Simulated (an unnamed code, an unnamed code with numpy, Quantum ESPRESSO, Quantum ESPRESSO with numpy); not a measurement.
# CdSe: band edges in two programs, part 3 of 4

Aim: do two plane-wave programs agree on the gap, masses and deformation potentials of CdSe?

Quantum ESPRESSO 7.5 and the unnamed code; DFT LDA, scalar-relativistic, plane waves, GBRV ultrasoft pseudopotentials (the session's first sound run).

So far, gap on the ground-state mesh (eV): step 2 (ground state, Quantum ESPRESSO) 0.365.

## 5. Transport from the interpolated bands, Quantum ESPRESSO

The bands are interpolated by star functions and summed on a fine mesh. With rigid bands and one relaxation time τ, the Seebeck coefficient is free of τ and the conductivities scale with it.

This step: DFT LDA, scalar-relativistic, plane waves, GBRV ultrasoft pseudopotentials (Quantum ESPRESSO with numpy post-processing).

This step gave:

```
hole density-of-states mass at 300 K     : 1.79 m_e, all valleys
electron density-of-states mass at 300 K : 0.0543 m_e, all valleys; rough where light
gap used                                 : 0.3646 eV
```

Mean of the diagonal. The Seebeck coefficient by n-type doping:

```
n-type doping (cm^-3)  300 K (μV/K)  600 K (μV/K)  900 K (μV/K)
               1.0e17             -          -214          -127
               1.0e18             -          -203          -141
               3.0e18             -             -          -148
               1.0e19             -         -81.3          -116
               3.0e19         -24.6         -49.6         -75.8
               1.0e20         -17.5         -34.7           -52
               3.0e20         -12.5         -24.9             -
               1.0e21             -             -             -
```

Mean of the diagonal. Seebeck coefficient against p-type doping:

```
p-type doping (cm^-3)  300 K (μV/K)  600 K (μV/K)  900 K (μV/K)
               1.0e17           752          -189          -123
               1.0e18           581          92.5         -99.3
               3.0e18           486           421         -20.6
               1.0e19           383           451           246
               3.0e19           290           371           377
               1.0e20           192           271           318
               3.0e20           112           183           232
               1.0e21          54.7           103           143
```

The hot, lightly doped rows show conduction by both carriers. Its onset is set by the gap, which a semilocal level does not get right.

Settings: bands on 20×20×20 points, 1607 star functions (5 a point), sums on 120×120×120; no shift of the gap.

## 6. Deformation potentials, Quantum ESPRESSO

Levels of different cells share no zero. Differences between bands need none; single edges are taken against the potential at the nuclei.

This step gave:

| Quantity | Value |
| --- | --- |
| bulk modulus | 58.3 GPa |
| conduction volume potential | -3.959 eV, from the electrostatic potential at the nuclei |
| valence volume potential | -2.04 eV, from the electrostatic potential at the nuclei |
| C11 | 70.4 GPa |
| C12 | 52 GPa |
| C44 | 23.8 GPa |
| shear deformation potential b | -1.113 eV (Bir-Pikus, valence band at Γ) |
| shear deformation potential d | -2.595 eV (Bir-Pikus, valence band at Γ) |
| effective acoustic potentials | 3.96, 5.02 eV, electrons and holes, as the scattering model takes them: the volume part, with a shear part where a uniaxial potential or b and d were obtained; below cubic symmetry the r.m.s. over the strain directions that were run, each counted once |
| volume deformation potential of the gap | -1.919 eV, dE_gap/dlnV |
| pressure coefficient of the gap | 32.9 meV/GPa |

Central differences at +-0.01; hydro per unit volume strain; trig: xy = yz = xz; mean over a degenerate set; potential at the nuclei: smooth potential under a Gaussian of 0.2 Å, mean over atoms; neither reference gives absolute potentials. Deformation, by row:

```
strain        band  point  kx (Å⁻¹)  ky (Å⁻¹)  kz (Å⁻¹)  dE/d(strain), from the electrostatic potential at the nuclei (eV)  the same from the deepest semicore band (eV)  lowest branch less the mean (eV)  highest branch less the mean (eV)
 hydro  conduction      Γ         0         0         0                                                             -3.959                                             -                                 -                                  -
 hydro     valence      Γ         0         0         0                                                              -2.04                                             -                                 0                                  0
    zz  conduction      Γ         0         0         0                                                             -3.957                                             -                                 -                                  -
    zz     valence      Γ         0         0         0                                                             -2.038                                             -                            -2.226                              1.113
  trig  conduction      Γ         0         0         0                                                             -0.229                                             -                                 -                                  -
  trig     valence      Γ         0         0         0                                                              0.075                                             -                            -8.989                              4.494
```

One per cent more volume, by uniform scaling, moves the gap of 0.36 eV by -19 meV.

## 7. Bands over the whole zone, the unnamed code

This step: DFT LDA, scalar-relativistic, plane waves, PAW; PAW set soft_1 (unnamed code).

input.yaml

```yaml
crystal:
  lattice:
    - [0.0, 3.00751148, 3.00751148]
    - [3.00751148, 0.0, 3.00751148]
    - [3.00751148, 3.00751148, 0.0]
  atoms:
    - { symbol: Cd, position: [0.0, 0.0, 0.0] }
    - { symbol: Se, position: [0.75, 0.75, 0.75] }
kpoints:
  mp_grid: { grid: [10, 10, 10] }
  band_path:
    path:
      - [[0.0, 0.0, 0.0], [-0.5, -0.5, 0.0], [-0.375, -0.375, 0.25]]
      - [[-0.375, 0.0, 0.375], [0.0, 0.0, 0.0], [0.0, 0.0, 0.5], [-0.5, -0.25, 0.25], [-0.5, -0.5, 0.0]]
    npoints: 8
hamiltonian:
  xc: lda
  pseudopotentials: { kind: paw, paw: { folder: soft_1 }, xc_functional: pbe }
scf:
  occupations: { method: gaussian, width: 0.01 }
  n_extra_bands: 8
output:
  eigenvalues: true
  boltztrap: { nscf_kmesh: [20, 20, 20] }
checkpoint:
  read: start.run
  write: ck
  compress: false
  write_wavefunctions: false
  write_every: 100000
```

Command:

```sh
> dft run input.yaml --threads 4 --pin off --max-ram 9216MiB --backend cpu --events-out ev --progress --plain --runs-dir out
```

Numbers of over 12 decimals in the logs are rounded to 6 here.

The program printed:

```text
scf.n_extra_bands = 8 over 18 filled bands (N_el = 36.0): the run solves 26 bands
Engine: dft, aarch64-unknown-linux-gnu
Pseudopotentials: kind: paw
Pseudopotential: Cd, paw, valence charge 20, recommended cutoff 420 eV (normal), soft_1/Cd.paw
Pseudopotential: Se, paw, valence charge 16, recommended cutoff 420 eV (normal), soft_1/Se.paw
Functional definition: SPW92
  exchange = slater_x
  correlation = pw_c
[...]
--- Band table (eV; the first three rows and the last of 47) ---
  k-point 0: bands = [... 14 lower, -0.1733, 7.4585, 7.4585, 7.4585, 7.8572, 13.2682, 13.2682, 13.2682, ... 4 higher]
  k-point 1: bands = [... 14 lower, -0.1743, 6.4478, 7.3685, 7.3685, 8.7176, 13.0922, 13.4114, 13.4114, ... 4 higher]
  k-point 2: bands = [... 14 lower, -0.1740, 5.2215, 7.1487, 7.1487, 9.4253, 13.0730, 13.7036, 13.7036, ... 4 higher]
  k-point 46: bands = [... 14 lower, 0.3387, 3.2178, 5.0889, 5.1009, 12.0817, 12.3115, 14.3329, 15.0836, ... 4 higher]
[key lines of the parts left out:]
SCF converged after 2 iterations
Free energy (F): -13502.302299 eV
Fermi energy:    7.657966 eV
```

The job ended after 8.2 s (4 threads of Arm Neoverse V1, shared host; peak memory 0.5 GiB; 32 s of CPU time).

Numbers from this step:

- free energy: -13502.3023 eV
- energy per atom: -6751.1511 eV
- volume per atom: 27.20 Å³/atom
- gap on the ground-state mesh: 0.3986 eV
- direct gap on the ground-state mesh: 0.3986 eV

The electronic bands at the labelled points (eV, zero at the Fermi level of the run; v1 is the highest filled band, c1 the lowest empty one):

```
    point     v3     v2     v1    c1    c2
        Γ  -0.20  -0.20  -0.20  0.20  5.61
  halfway  -2.91  -1.32  -1.32  2.98  3.84
        X  -4.52  -2.20  -2.20  2.69  3.44
  halfway  -4.50  -2.50  -2.10  2.98  3.83
        U  -4.46  -2.92  -1.84  3.33  4.89
jump to K  -4.46  -2.92  -1.84  3.33  4.89
  halfway  -3.31  -1.72  -0.66  2.88  5.35
        Γ  -0.20  -0.20  -0.20  0.20  5.61
  halfway  -3.03  -0.64  -0.64  1.95  5.63
        L  -4.87  -1.01  -1.01  2.02  6.14
  halfway  -4.61  -2.34  -1.52  3.58  5.08
        W  -4.43  -2.60  -2.59  4.84  4.86
  halfway  -4.48  -2.41  -2.40  3.46  4.03
        X  -4.52  -2.20  -2.20  2.69  3.44
```

The electronic bands as a text plot (rows in eV, shown from -4.9 to 3.4 only):

```
    3.3 |       ++   +   ++   ++                              +
    2.9 |     ++  +   +++       +                    +         +
    2.6 |    +     +++                              +           +
    2.2 |                        ++               ++
    1.9 |                                   ++++++
    1.5 |  ++                      ++      +
    1.2 |                                ++
    0.8 | +                          +  +
    0.5 |
    0.1 |+                            ++
   -0.2 |**                        ********
   -0.5 |  **                   *****      **
   -0.9 | *  *                **     *  *    *******
   -1.2 |     **            **   **               ****
   -1.6 |  **   **         *    *        **         * *
   -1.9 |         *    ****        **                * **
   -2.3 |    *     ****       **           *          *  *   ****
   -2.6 |              **   **   **                    ******
   -3.0 |     **         ***                *
   -3.3 |                       *
   -3.7 |       **                           **
   -4.0 |         *           **
   -4.4 |          ***********                 *       **********
   -4.7 |                                       *******
         Γ           X  U|K            Γ         L        W     X
```

The path shows a direct gap of 0.40 eV (valence top at Γ, conduction bottom at Γ).

## 8. Effective masses, the unnamed code

input.yaml, the sections that differ from step 7:

```yaml
kpoints:
  mp_grid: { grid: [10, 10, 10] }
output:
  eigenvalues: true
  eigenstates:
    kpoints:
      - [0.0, 0.0, 0.0]
      - [0.0, 0.003829283, 0.003829283]
      - [0.003829283, 0.0, 0.003829283]
      - [0.003829283, 0.003829283, 0.0]
      - [0.002707712, 0.002707712, 0.005415423]
      - [-0.002707712, 0.002707712, 0.0]
      - [0.002707712, 0.005415423, 0.002707712]
      - [-0.002707712, 0.0, 0.002707712]
      [... 98 more points cut here ...]
# crystal, hamiltonian, scf, checkpoint: as in step 7
```

The program printed:

```text
[...]
Crystal: 2 atoms, lattice volume = 54.407 Å³
Basis set: ecut = 420 eV, 1067 PW (Γ)
Bands: 26, of which v1, the nominal top of the filled ones, is band 18 counted from 1 (17 counted from 0)
Symmetry: 24 space group operations
[...]
k-points: 47 of 1000 (time reversal used)
[...]
--- Band table (eV; the first three rows and the last of 47) ---
  k-point 0: bands = [... 14 lower, -0.1733, 7.4585, 7.4585, 7.4585, 7.8572, 13.2682, 13.2682, 13.2682, ... 4 higher]
  k-point 1: bands = [... 14 lower, -0.1743, 6.4478, 7.3685, 7.3685, 8.7176, 13.0922, 13.4114, 13.4114, ... 4 higher]
  k-point 2: bands = [... 14 lower, -0.1740, 5.2215, 7.1487, 7.1487, 9.4253, 13.0730, 13.7036, 13.7036, ... 4 higher]
  k-point 46: bands = [... 14 lower, 0.3387, 3.2178, 5.0889, 5.1009, 12.0817, 12.3115, 14.3329, 15.0836, ... 4 higher]
[key lines of the parts left out:]
SCF converged after 2 iterations
Free energy (F): -13502.302299 eV
Fermi energy:    7.657966 eV
```

Run time: 4.1 s. Hardware: 4 threads; peak memory 0.45 GiB.

This step gave:

| Item | Value |
| --- | --- |
| gap | 0.3986 eV |
| least direct gap at the extrema | 0.3986 eV |

Principal masses from central differences at 0.008 and 0.03 1/Å; none where several bands meet, where no mass tensor could be fitted or where the gap at the point is too small for a parabola. Band extrema:

```
      band  point  k1  k2  k3  valleys in the zone  degeneracy  E - E_VBM (eV)  direct gap there (eV)  m1 (m_e)  m2 (m_e)  m3 (m_e)  DOS mass of one valley (m_e)  conductivity mass (m_e)  non-parabolicity (1/eV)
conduction      Γ   0   0   0                    1           1          0.3986                 0.3986    0.0399    0.0399    0.0399                        0.0399                   0.0399                      2.3
   valence      Γ   0   0   0                    1           3               0                 0.3986         -         -         -                             -                        -                        -
```

Cartesian directions of the cell. Directional masses, by row:

```
      band  point  branch from the edge  offset from the edge (eV)  m along 100 (m_e)  m along 010 (m_e)  m along 001 (m_e)  m along 110 (m_e)  m along 101 (m_e)  m along 011 (m_e)  m along 111 (m_e)
conduction      Γ                     1                          0             0.0398             0.0398             0.0398             0.0399             0.0399             0.0399             0.0399
   valence      Γ                     1                          0              0.627              0.627              0.627                2.9                2.9                2.9               1.31
   valence      Γ                     2                          0              0.627              0.627              0.627              0.626              0.626              0.626               1.31
   valence      Γ                     3                          0             0.0407             0.0407             0.0407             0.0387             0.0387             0.0387             0.0381
```

The refined gap is 0.399 eV, within a few meV of the value on the ground-state mesh. The valence top is threefold here, which spin–orbit coupling would split.

## 9. Transport from the interpolated bands, the unnamed code

This step: DFT LDA, scalar-relativistic, plane waves, PAW; PAW set soft_1 (unnamed code with numpy post-processing).

This step gave:

```yaml
hole_density_of_states_mass_at_300_k: 1.84 m_e, all valleys
electron_density_of_states_mass_at_300_k: 0.056 m_e, all valleys; rough where light
gap_used: 0.3986 eV
```

Mean of the diagonal. Table of Seebeck coefficient by n-type doping:

```
n-type doping (cm^-3)  300 K (μV/K)  600 K (μV/K)  900 K (μV/K)
               1.0e17             -          -238          -140
               1.0e18             -          -214          -156
               3.0e18             -             -          -160
               1.0e19             -           -84          -120
               3.0e19         -25.5           -51         -77.6
               1.0e20         -17.5         -34.8         -52.3
               3.0e20         -12.7         -24.9             -
               1.0e21             -             -             -
```

Mean of the diagonal. The Seebeck coefficient by p-type doping:

```
p-type doping (cm^-3)  300 K (μV/K)  600 K (μV/K)  900 K (μV/K)
               1.0e17           774          -202          -135
               1.0e18           584           198          -104
               3.0e18           489           478          -1.8
               1.0e19           386           460           295
               3.0e19           293           374           392
               1.0e20           194           274           322
               3.0e20           114           186           234
               1.0e21            56           105           146
```

The hot, lightly doped rows show conduction by both carriers. Its onset is set by the gap, which a semilocal level does not get right.

Settings: bands on 20×20×20 points, 1607 star functions (5 a point), sums on 120×120×120; no shift of the gap.

The thermal density-of-states mass of electrons, 0.056 mₑ, differs from 0.040 mₑ from the curvature and the valley count: the sum on the mesh is rough for so light a band.

## 10. Deformation potentials, the unnamed code

Numbers from this step:

* bulk modulus: 57 GPa
* conduction volume potential: -4.336 eV, from the deepest semicore band
* valence volume potential: -2.346 eV, from the deepest semicore band
* C11: 69.6 GPa
* C12: 50.7 GPa
* C44: 24.2 GPa
* shear deformation potential b: -1.101 eV (Bir-Pikus, valence band at Γ)
* shear deformation potential d: -2.621 eV (Bir-Pikus, valence band at Γ)
* effective acoustic potentials: 4.34, 5.12 eV, electrons and holes, as the scattering model takes them: the volume part, with a shear part where a uniaxial potential or b and d were obtained; below cubic symmetry the r.m.s. over the strain directions that were run, each counted once
* volume deformation potential of the gap: -1.99 eV, dE_gap/dlnV
* pressure coefficient of the gap: 34.9 meV/GPa

Central differences at +-0.005; hydro per unit volume strain; trig: xy = yz = xz; mean over a degenerate set; potential at the nuclei: smooth potential under a Gaussian of 0.2 Å, mean over atoms; neither reference gives absolute potentials. Deformation, by row:

```
strain        band  point  kx (Å⁻¹)  ky (Å⁻¹)  kz (Å⁻¹)  dE/d(strain), from the electrostatic potential at the nuclei (eV)  the same from the deepest semicore band (eV)  lowest branch less the mean (eV)  highest branch less the mean (eV)
 hydro  conduction      Γ         0         0         0                                                             -4.557                                        -4.336                                 -                                  -
 hydro     valence      Γ         0         0         0                                                             -2.567                                        -2.346                                 0                                  0
    zz  conduction      Γ         0         0         0                                                             -4.556                                        -4.335                                 -                                  -
    zz     valence      Γ         0         0         0                                                             -2.565                                        -2.345                            -2.203                              1.101
  trig  conduction      Γ         0         0         0                                                             -0.048                                        -0.052                                 -                                  -
  trig     valence      Γ         0         0         0                                                               0.02                                         0.017                            -9.081                               4.54
```

One per cent more volume, by uniform scaling, moves the gap of 0.40 eV by -20 meV.

[end of part 3 of 4]

[Launcher and loader lines and one remark on files are left out of these logs.]

[Logs are printed without paths, hosts, clocks, repeated set-up lines and the standing remarks that a program may print on its own settings, such as how far it seeks lower states.]

[Hosts, paths, dates, database ids (printed as entryN), source tags and the programs' standing remarks are cut or masked in the printed files.]
